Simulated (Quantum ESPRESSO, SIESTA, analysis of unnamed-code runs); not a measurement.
# Al_i (6-fold void) in AlAs (F-43m): levels and formation energies (SIESTA), part 2 of 3

Question: at which Fermi levels does Al_i (6-fold void) in AlAs (F-43m) change its charge? Model: a cell of 54 host atoms with 1 Al put in.

SIESTA 5.4.2; SIESTA numerical-orbital DFT, PBEsol, DZP basis, PseudoDojo 0.4.1 potentials converted to PSML; charged supercells in a uniform background, point-charge correction with alignment at far sites.

So far. Step 2 (Band edges): The gap at this level is 1.52 eV.

## (3) Relaxing each charge state

Level of this step: SIESTA numerical-orbital DFT, PBEsol, DZP basis, PseudoDojo 0.4.1 potentials converted to PSML; relaxation of all atoms of a defect supercell at fixed charge in a uniform background (SIESTA).

Each state starts from the atoms near the defect displaced at random, so that no symmetry of the ideal site is imposed. An odd electron count needs spin polarisation, and the total moment is held fixed to keep the state apart from its neighbours in spin. Charge +2 is shown in full.

Input file defect.fdf:

```
SystemName                      Al28As27
SystemLabel                     defect
NumberOfSpecies                 2
NumberOfAtoms                   55
%block ChemicalSpeciesLabel
  1   13 Al
  2   33 As
%endblock ChemicalSpeciesLabel
LatticeConstant                 1.0 Ang
%block LatticeVectors
     0.007860000     8.549952000     8.549952000
     8.549952000     0.007860000     8.549952000
     8.549952000     8.549952000     0.007860000
%endblock LatticeVectors
AtomicCoordinatesFormat         Fractional
%block AtomicCoordinatesAndAtomicSpecies
    -0.003598597     0.002219020    -0.002026929  1
     0.083633394     0.078864262     0.087088481  2
     0.000022914     0.000022914     0.333356247  1
     0.083308958     0.083308958     0.416642292  2
     0.000022914     0.000022914     0.666689580  1
     0.079939919     0.087982371     0.748992062  2
     0.004344123     0.334109259    -0.003548568  1
     0.083308958     0.416642292     0.083308958  2
     0.000022914     0.333356247     0.333356247  1
     0.084770441     0.413083417     0.414758201  2
    -0.003113154     0.332673454     0.671485654  1
     0.082596143     0.416676911     0.746225079  2
     0.000022914     0.666689580     0.000022914  1
     0.083308958     0.749975625     0.083308958  2
     0.000022914     0.666689580     0.333356247  1
     0.083308958     0.749975625     0.416642292  2
     0.000022914     0.666689580     0.666689580  1
     0.083308958     0.749975625     0.749975625  2
     0.338297472    -0.001665638    -0.000686572  1
     0.416642292     0.083308958     0.083308958  2
     0.333356247     0.000022914     0.333356247  1
     0.417888544     0.083581378     0.419845232  2
     0.332303809     0.004423607     0.667031961  1
     0.415050947     0.081163622     0.755017244  2
     0.333356247     0.333356247     0.000022914  1
     0.416642292     0.416642292     0.083308958  2
     0.336103133     0.335182704     0.328527666  1
     0.417552610     0.420375854     0.416398764  2
     0.336414007     0.328761579     0.668602471  1
     0.416642292     0.416642292     0.749975625  2
     0.333356247     0.666689580     0.000022914  1
     0.416642292     0.749975625     0.083308958  2
     0.333356247     0.666689580     0.333356247  1
     0.416642292     0.749975625     0.416642292  2
     0.333356247     0.666689580     0.666689580  1
     0.416642292     0.749975625     0.749975625  2
     0.666689580     0.000022914     0.000022914  1
     0.749975625     0.083308958     0.083308958  2
     0.666689580     0.000022914     0.333356247  1
     0.749975625     0.083308958     0.416642292  2
     0.666689580     0.000022914     0.666689580  1
     0.749975625     0.083308958     0.749975625  2
     0.666689580     0.333356247     0.000022914  1
     0.749975625     0.416642292     0.083308958  2
     0.666689580     0.333356247     0.333356247  1
     0.749975625     0.416642292     0.416642292  2
     0.666689580     0.333356247     0.666689580  1
     0.749975625     0.416642292     0.749975625  2
     0.666689580     0.666689580     0.000022914  1
     0.749975625     0.749975625     0.083308958  2
     0.666689580     0.666689580     0.333356247  1
     0.749975625     0.749975625     0.416642292  2
     0.666689580     0.666689580     0.666689580  1
     0.749975625     0.749975625     0.749975625  2
     0.212739885     0.207996102     0.704502852  1
%endblock AtomicCoordinatesAndAtomicSpecies
%block kgrid.MonkhorstPack
    2   0   0  0.50
    0   2   0  0.50
    0   0   2  0.50
%endblock kgrid.MonkhorstPack
XC.Functional                   GGA
XC.Authors                      PBEsol
PAO.BasisSize                   DZP
PAO.EnergyShift                 0.005 Ry
Mesh.Cutoff                     300 Ry
NetCharge                       2.0
Spin                            polarized
%block DM.InitSpin
    11   0.200
    12   0.200
    23   0.200
    24   0.200
    55   0.200
%endblock DM.InitSpin
Spin.Fix                        true
Spin.Total                      1.0
OccupationFunction              FD
ElectronicTemperature           0.01 eV
MaxSCFIterations                150
SCF.MustConverge                true
SCF.Mixer.Method                Pulay
SCF.Mixer.Weight                0.1
SCF.Mixer.History               10
SCF.DM.Tolerance                3.0e-4
SCF.H.Tolerance                 3.0e-3 eV
WriteForces                     true
Charge.Mulliken                 end
SaveRho                         true
SaveElectrostaticPotential      true
Charge.Hirshfeld                end
Charge.Voronoi                  end
MD.TypeOfRun                    Broyden
MD.Steps                        90
MD.MaxForceTol                  0.04 eV/Ang
MD.MaxDispl                     0.15 Ang
WriteCoorStep                   true
AtomCoorFormatOut               Fractional
```

Run with:

```sh
> OMP_NUM_THREADS=1 siesta defect.fdf > defect.out
```

Log:

```text
Version         : 5.4.2

                           ***********************
                           *  WELCOME TO SIESTA  *
                           ***********************

[...]
reinit: Reading from file defect.fdf

reinit: -----------------------------------------------------------------------
reinit: System Name: Al28As27
reinit: -----------------------------------------------------------------------
reinit: System Label: defect
reinit: -----------------------------------------------------------------------

[...]
initatom: Reading input for the pseudopotentials and atomic orbitals ----------
Species number:   1 Atomic number:   13 Label: Al
Species number:   2 Atomic number:   33 Label: As

[... pseudopotential checks and orbital generation ...]

prinput: Basis input

PAO.BasisType split

%block ChemicalSpeciesLabel
    1   13 Al                      # Species index, atomic number, species label
    2   33 As                      # Species index, atomic number, species label
%endblock ChemicalSpeciesLabel

%block PAO.Basis                 # Define Basis set
# WARNING: This information might be incomplete!
Al                    2                    # Species label, number of l-shells
 n=3   0   2                         # n, l, Nzeta
   6.641      4.635
   1.000      1.000
 n=3   1   2 P   1                   # n, l, Nzeta, Polarization, NzetaPol
   8.738      6.223
   1.000      1.000
As                    4                    # Species label, number of l-shells
 n=4   0   2                         # n, l, Nzeta
   5.233      3.543
   1.000      1.000
 n=4   1   2                         # n, l, Nzeta
   6.885      4.743
   1.000      1.000
 n=3   2   1                         # n, l, Nzeta
   2.743
   1.000
 n=4   2   1                         # n, l, Nzeta
   6.885
   1.000
%endblock PAO.Basis

prinput: ----------------------------------------------------------------------

coor:   Atomic-coordinates input format  =     Fractional

[...]
siesta: System type = bulk

initatomlists: Number of atoms, orbitals, and projectors:     55   850   990

[... echo of the settings ...]

siesta: k-grid: Number of k-points = 4
siesta: k-points from Monkhorst-Pack grid
siesta: k-cutoff (effective) =    12.080 Ang
siesta: k-point supercell and displacements
siesta: k-grid:     2     0     0      0.500
siesta: k-grid:     0     2     0      0.500
siesta: k-grid:     0     0     2      0.500

diag: Algorithm                                     = D&C
diag: Absolute tolerance                            =  0.100E-15
diag: Orthogonalization factor                      =  0.100E-05

superc: Internal auxiliary supercell:     3 x     3 x     3  =      27
superc: Number of atoms, orbitals, and projectors:   1485  22950  26730

                     ====================================
                        Begin Broyden opt. move =      0
                     ====================================

[...]
superc: Internal auxiliary supercell:     3 x     3 x     3  =      27
superc: Number of atoms, orbitals, and projectors:   1485  22950  26730

outcell: Unit cell vectors (Ang):
        0.007860    8.549952    8.549952
        8.549952    0.007860    8.549952
        8.549952    8.549952    0.007860

outcell: Cell vector modules (Ang)   :   12.091461   12.091461   12.091461
outcell: Cell angles (23,13,12) (deg):     59.9392     59.9392     59.9392
outcell: Cell volume (Ang**3)        :   1248.3080
[...]
Initializing Density Matrix...

[...]
DM filled with atomic data (user-defined):
Note: For starting DM, Qtot, Tr[D*S] =        487.00000000        489.00000000

InitMesh: MESH = 108 x 108 x 108 = 1259712
InitMesh: Mesh cutoff (required, used) =   300.000   330.434 Ry

[...]
iscf     Eharris(eV)        E_KS(eV)     FreeEng(eV)     dDmax     Ef_up Ef_dn(eV) dHmax(eV)
   scf:    1   -79568.069979   -79582.359403   -79582.359403  0.915409 -4.287610 -5.490344  2.725007
[...]
scf:    2   -79439.763907   -79539.221899   -79539.228735  0.147883 -5.041346 -5.083995 18.260422
[...]
scf:    3   -79586.028199   -79585.493113   -79585.493113  0.145784 -4.567522 -5.466793  1.299521
[...]
scf:    4   -79587.046369   -79586.557502   -79586.557502  0.016536 -4.733646 -5.251686  0.607155
[...]
scf:    5   -79586.687701   -79586.645097   -79586.645097  0.004146 -4.702794 -5.202680  0.187293
[...]
scf:    6   -79586.642360   -79586.646138   -79586.646138  0.001384 -4.713649 -5.195117  0.219533
[...]
scf:    7   -79586.639650   -79586.650915   -79586.650915  0.003996 -4.713560 -5.196304  0.231839
[...]
scf:    8   -79586.659167   -79586.657553   -79586.657553  0.002048 -4.713644 -5.159473  0.048613
[...]
scf:    9   -79586.658046   -79586.657845   -79586.657845  0.000406 -4.724090 -5.170348  0.018164
[...]
scf:   10   -79586.657946   -79586.657898   -79586.657898  0.000196 -4.729332 -5.175795  0.007698
[...]
spin moment: {S} , |S| = {        0.0        0.0    1.00000 }     1.00000

SCF Convergence by DM+H criterion
max |DM_out - DM_in|         :     0.0000817349
max |H_out - H_in|      (eV) :     0.0010120247
SCF cycle converged after 13 iterations

Using DM_out to compute the final energy and forces

siesta: E_KS(eV) =           -79586.6580

[...]
DM extrapolation coefficients:
1   1.00000
New DM after history re-use:

[...]
iscf     Eharris(eV)        E_KS(eV)     FreeEng(eV)     dDmax     Ef_up Ef_dn(eV) dHmax(eV)
   scf:    1   -79588.700462   -79588.815921   -79588.817736  0.043701 -4.349158 -5.271628  0.052065
[...]
scf:    2   -79588.789191   -79588.808184   -79588.809832  0.001386 -4.369279 -5.268782  0.181564
[...]
scf:    3   -79588.818394   -79588.816742   -79588.818533  0.001064 -4.353575 -5.271091  0.007494
[...]
scf:    4   -79588.816762   -79588.816759   -79588.818585  0.000103 -4.353975 -5.271877  0.003361
[...]
scf:    5   -79588.816732   -79588.816746   -79588.818595  0.000057 -4.354245 -5.271101  0.002371
     spin moment: {S} , |S| = {        0.0        0.0    1.00000 }     1.00000

SCF Convergence by DM+H criterion
[...]
SCF cycle converged after 5 iterations

[...]
siesta: E_KS(eV) =           -79588.8167

siesta: Atomic forces (eV/Ang):
     1   -0.008594   -0.018514    0.004177
     2   -0.025316   -0.015626    0.014225
     3   -0.012247   -0.010098    0.021001
     4   -0.012224   -0.014575    0.014791
     5   -0.022973   -0.015224    0.008676
     6   -0.001815   -0.022672   -0.001666
     7   -0.007752    0.001887    0.006014
     8    0.008662   -0.006055    0.001066
     9    0.007680   -0.009201   -0.003898
    10    0.006520    0.018949   -0.018156
[...]
51    0.001234   -0.000486    0.003525
    52    0.002735    0.002592   -0.003677
    53   -0.003912    0.002447   -0.004981
    54   -0.003825   -0.002862    0.001048
    55    0.002090    0.002657    0.000306
   Tot   -0.000234   -0.006609   -0.008454
   Max    0.027766
   Res    0.010926    sqrt( Sum f_i^2 / 3N )
   Max    0.027766    constrained

Stress tensor Voigt[x,y,z,yz,xz,xy] (kbar):      -12.11      -12.20      -12.09       -0.45       -0.43        1.75
[...]
outcoor: Relaxed atomic coordinates (fractional):
   -0.00432829   -0.00497764    0.00780090   1       1  Al
    0.08570826    0.08574115    0.07654227   2       2  As
    0.00120058    0.00094807    0.33008724   1       3  Al
    0.08498213    0.08488752    0.41197267   2       4  As
   -0.00355402   -0.00306050    0.65886403   1       5  Al
    0.07727683    0.07662380    0.75449393   2       6  As
   -0.00488059    0.33556905    0.00734173   1       7  Al
    0.08457641    0.41742728    0.08315077   2       8  As
   -0.00094608    0.33434727    0.33195777   1       9  Al
    0.08278866    0.41942570    0.41252148   2      10  As
   -0.01641472    0.34701695    0.65719225   1      11  Al
    0.07646609    0.42623162    0.75427384   2      12  As
   -0.00167227    0.66662039    0.00126436   1      13  Al
    0.08417617    0.74790770    0.08328508   2      14  As
   -0.00140235    0.66885501    0.33193055   1      15  Al
    0.08523194    0.75146208    0.41198103   2      16  As
   -0.00382129    0.68185721    0.65889164   1      17  Al
    0.08491970    0.74902547    0.75085247   2      18  As
    0.33553074   -0.00506744    0.00742405   1      19  Al
    0.41768262    0.08407553    0.08334534   2      20  As
[...]
0.75046970    0.41752498    0.41542913   2      46  As
    0.66793036    0.33441422    0.66327603   1      47  Al
    0.74061216    0.41926297    0.75443810   2      48  As
    0.66711109    0.66669649    0.00148534   1      49  Al
    0.74999168    0.74995158    0.08353210   2      50  As
    0.66706801    0.66683587    0.33271163   1      51  Al
    0.75005916    0.75021540    0.41558385   2      52  As
    0.66791112    0.66799815    0.66345168   1      53  Al
    0.74870534    0.74873366    0.75121871   2      54  As
    0.20008637    0.19991306    0.73395186   1      55  Al

[...]
siesta: Final energy (eV):
siesta:  Band Struct. =  -12949.223538
siesta:       Kinetic =   56564.686211
siesta:       Hartree =   27651.933568
[...]
siesta:         Exch. =  -17008.647062
siesta:         Corr. =   -1075.897627
[...]
siesta:   Exch.-corr. =  -18084.544689
siesta:  Ion-electron = -112272.695813
siesta:       Ion-ion =  -33448.196022
[...]
siesta:         Total =  -79588.816746
siesta:      Fermi_up =      -4.354245
siesta:      Fermi_dn =      -5.271101

siesta: Stress tensor (static) (eV/Ang**3):
siesta:    -0.007560    0.001091   -0.000269
siesta:     0.001091   -0.007612   -0.000280
siesta:    -0.000269   -0.000280   -0.007548

siesta: Cell volume =       1248.307959 Ang**3

siesta: Pressure (static):
siesta:                Solid            Molecule  Units
siesta:           0.00008248          0.00008152  Ry/Bohr**3
siesta:           0.00757306          0.00748466  eV/Ang**3
siesta:          12.13337505         11.99174260  kBar

[...]
mulliken: Qtot =      244.000

[...]
mulliken: Qtot =      243.000

Mulliken Atomic Populations:
Atom #   charge [q] valence [e]      Sz [e]  Species
     1    -0.456988    3.456988    0.024303  Al
     2     0.428715   14.571285    0.003478  As
     3    -0.389781    3.389781    0.011793  Al
     4     0.512417   14.487583    0.001167  As
     5    -0.413157    3.413157    0.028259  Al
     6     0.470166   14.529834    0.056722  As
     7    -0.457376    3.457376    0.022292  Al
     8     0.496943   14.503057    0.001770  As
     9    -0.405460    3.405460    0.005032  Al
    10     0.512546   14.487454    0.008807  As
    11    -0.365802    3.365802    0.036811  Al
    12     0.475069   14.524931    0.062859  As
    13    -0.431181    3.431181    0.004125  Al
    14     0.498052   14.501948    0.001824  As
    15    -0.406152    3.406152    0.007849  Al
    16     0.513136   14.486864    0.001878  As
    17    -0.412804    3.412804    0.040478  Al
    18     0.497207   14.502793    0.006765  As
    19    -0.457464    3.457464    0.022280  Al
    20     0.497004   14.502996    0.001708  As
[...]
46     0.506620   14.493380    0.000374  As
    47    -0.409077    3.409077    0.006900  Al
    48     0.504529   14.495471    0.004290  As
    49    -0.432632    3.432632    0.005715  Al
    50     0.507977   14.492023   -0.001797  As
    51    -0.424569    3.424569    0.001653  Al
    52     0.506448   14.493552    0.000347  As
    53    -0.410680    3.410680    0.009580  Al
    54     0.500325   14.499675    0.005593  As
    55    -0.164605    3.164605    0.316763  Al
 Total     2.000000                1.000000

[...]
Job completed
```

The steps and moves of this run count from the displaced start.

The steps of the relaxation:

| step | energy less that of the first step (eV) | largest force (eV/Å) |
| --- | --- | --- |
| 0 | 0.0000 | 4.4062 |
| 1 | -1.1197 | 2.4440 |
| 2 | -1.9147 | 0.8147 |
| 3 | -2.1269 | 0.5860 |
| 4 | -2.2306 | 0.4857 |
| 5 | -2.2771 | 0.5269 |
| 6 | -2.2939 | 0.5474 |
| 7 | -2.3040 | 0.5586 |
| 8 | -2.2613 | 0.4947 |
| 9 | -2.1386 | 0.2482 |
| 10 | -2.1297 | 0.1983 |
| 11 | -2.1162 | 0.1766 |
| 12 | -2.1127 | 0.1354 |
| 13 | -2.1266 | 0.1279 |
| 14 | -2.1208 | 0.1148 |
| 15 | -2.1358 | 0.1078 |
| 16 | -2.1454 | 0.0708 |
| 17 | -2.1533 | 0.0647 |
| 18 | -2.1587 | 0.0380 |

The atoms that moved most (Å):

```
atom      dx      dy      dz  length
Al55   0.182   0.143  -0.177   0.292
Al23  -0.268   0.042  -0.061   0.278
Al29   0.054  -0.016   0.232   0.239
Al11   0.000  -0.236   0.009   0.236
As12   0.150   0.016   0.030   0.154
Al17   0.063  -0.100   0.097   0.153
Al41  -0.095   0.063   0.094   0.148
 Al5  -0.094  -0.098  -0.057   0.147
```

Neighbours of Al55 at the end:

```csv
atom,distance (Å)
As6,2.443
As24,2.443
As12,2.448
Al29,2.637
Al11,2.645
Al23,2.650
As2,3.380
Al19,3.593
Al7,3.593
Al1,3.596
```

Energies on the run's own zero. States near gap, by row:

| spin | k | band | energy (eV) | filled by count |
| --- | --- | --- | --- | --- |
| up | 0 | 240 | -5.952 | 1 |
| up | 0 | 241 | -5.95 | 1 |
| up | 0 | 242 | -5.571 | 1 |
| up | 0 | 243 | -5.555 | 1 |
| up | 0 | 244 | -4.585 | 1 |
| up | 0 | 245 | -4.333 | 0 |
| up | 0 | 246 | -3.575 | 0 |
| up | 0 | 247 | -3.483 | 0 |
| up | 0 | 248 | -3.319 | 0 |
| up | 1 | 240 | -6.066 | 1 |
| up | 1 | 241 | -5.964 | 1 |
| up | 1 | 242 | -5.865 | 1 |
| up | 1 | 243 | -5.683 | 1 |
| up | 1 | 244 | -4.384 | 1 |
| up | 1 | 245 | -3.884 | 0 |
| up | 1 | 246 | -3.514 | 0 |
| up | 1 | 247 | -3.208 | 0 |
| up | 1 | 248 | -2.98 | 0 |
| down | 0 | 239 | -6.093 | 1 |
| down | 0 | 240 | -5.945 | 1 |
| down | 0 | 241 | -5.944 | 1 |
| down | 0 | 242 | -5.563 | 1 |
| down | 0 | 243 | -5.55 | 1 |
| down | 0 | 244 | -4.306 | 0 |
| down | 0 | 245 | -4.063 | 0 |
| down | 0 | 246 | -3.498 | 0 |
| down | 0 | 247 | -3.433 | 0 |
| down | 1 | 239 | -6.109 | 1 |
| down | 1 | 240 | -6.059 | 1 |
| down | 1 | 241 | -5.957 | 1 |
| down | 1 | 242 | -5.86 | 1 |
| down | 1 | 243 | -5.677 | 1 |
| down | 1 | 244 | -4.022 | 0 |
| down | 1 | 245 | -3.794 | 0 |
| down | 1 | 246 | -3.41 | 0 |
| down | 1 | 247 | -3.128 | 0 |

Spin density in the ab plane at fractional z = 0.708, through the centre, with atoms of As and Al within 0.45 Å of it.

Values in units of 1e-2 e/Å³, 13 rows by 16 columns, each cell a mean:
```
0.4 0.3 0.0 0.2 0.2 0.1 0.2 0.1 0.1 0.6 0.6 0.1 0.1 0.1 0.1 0.1
0.1 0.1 0.1 0.0 0.0 0.0 0.0 0.0 0.0 0.1 0.2 0.0 0.1 0.1 0.1 0.1
0.1 0.0 0.1 0.1 0.0 0.1 0.2 0.1 0.0 0.0 0.0 0.0 0.1 0.1 0.1 0.1
0.1 0.1 0.0 0.0 0.0 0.0 0.0 0.0 0.0 0.0 0.0 0.0 0.0 0.0 0.0 0.0
0.5 0.2 0.1 0.0 0.0 0.0 0.0 0.0 0.0 0.1 0.0 0.0 0.0 0.1 0.3 0.6
0.7 0.2 0.0 0.0 0.0 0.0 0.0 0.0 0.1 0.1 0.1 0.0 0.0 0.1 0.1 0.5
0.1 0.1 0.1 0.1 0.0 0.0 0.0 0.0 0.0 0.1 0.0 0.0 0.1 0.0 0.0 0.1
0.5 1.3 1.3 0.4 0.1 0.1 0.2 0.1 0.0 0.0 0.0 0.0 0.2 0.2 0.0 0.2
0.1 0.3 0.5 0.3 0.1 0.0 0.1 0.1 0.0 0.0 0.0 0.0 0.0 0.1 0.0 0.1
0.1 0.7 2.2 2.5 1.4 0.1 0.2 0.1 0.0 0.0 0.0 0.0 0.0 0.0 0.1 0.3
0.4 0.5 1.3 2.5 2.2 0.3 0.7 0.3 0.0 0.0 0.1 0.0 0.1 0.1 0.0 0.1
0.2 1.0 0.9 0.8 1.2 0.3 1.6 0.5 0.0 0.2 0.1 0.1 0.0 0.1 0.1 0.1
0.6 0.2 0.5 0.3 0.1 0.1 0.5 0.3 0.1 0.7 0.4 0.1 0.1 0.1 0.1 0.4
```
Columns run along a (12.1 Å), rows up along b (12.1 Å). Atoms in or near the plane, at fractional coordinates: As at (0.08, 0.75), Al at (0.33, 0.67), As at (0.75, 0.09), Al at (0.67, 0.33), Al at (0.67, 0.67), As at (0.75, 0.75), Al at (0.20, 0.20).

Valence density in the ab plane at fractional z = 0.708, through the centre, with atoms of As and Al within 0.45 Å of it. It is the smooth field of the valence electrons, not physical close to the nuclei.

Ten steps, logarithmic in the rise over the least value, from '0' (0 e/Å³) to '9' (10 e/Å³), each cell a mean:
```
1121111111111121111111111221112211
2211000011111211000011222111000112
2322100001123221000001223221000012
3343210000123332100001234432100012
3577532100124565321001236764211012
3489953211123699632111236997432112
2357754321123468643221233677433212
1233333322112334433221122333332211
1121111221111222222221111221111211
2211000011122211000111222110000112
2322100000123321000001233210000012
3443210000123443210001234432100012
3588531100124676421001246763210012
3489843211123699642211236996322112
2346643221123357643221234575432212
2223333222112233333221122333332211
1222222222111121111221111211112211
2222221222222211000011222110000111
2222211012222221000001233211000012
3333221112223332100001234432100012
3566432222233566321001236874210012
3589743222223599742111236997422112
2357743222222368743221233576432212
2233433222112233433221122333332211
```
Columns run along a (12.1 Å), rows up along b (12.1 Å). Atoms in or near the plane, at fractional coordinates: As at (0.08, 0.75), Al at (0.33, 0.67), As at (0.75, 0.09), Al at (0.67, 0.33), Al at (0.67, 0.67), As at (0.75, 0.75), Al at (0.20, 0.20).

[end of part 2 of 3]

[Logs are printed without paths, hosts, clocks, repeated set-up lines and the standing remarks that a program may print on its own settings, such as how far it seeks lower states.]

[Hosts, paths, dates, database ids (printed as entryN), source tags and the programs' standing remarks are cut or masked in the printed files.]

[For some hosts the program warned that the k-mesh of the response run may be too coarse for force constants and the static dielectric constant; such warnings are not shown here.]

[Charge tables in the logs are Mulliken or Hirshfeld populations, whose sizes and signs can differ; where basis functions stand at a vacancy, SIESTA counts their charge against the missing atom's valence.]

[In relaxation paths of CP2K, step 0 can be the structure after the first move, since the trajectory file begins there, and the last row can be the final structure solved once more.]

[This study's Quantum ESPRESSO runs used version 7.5.]
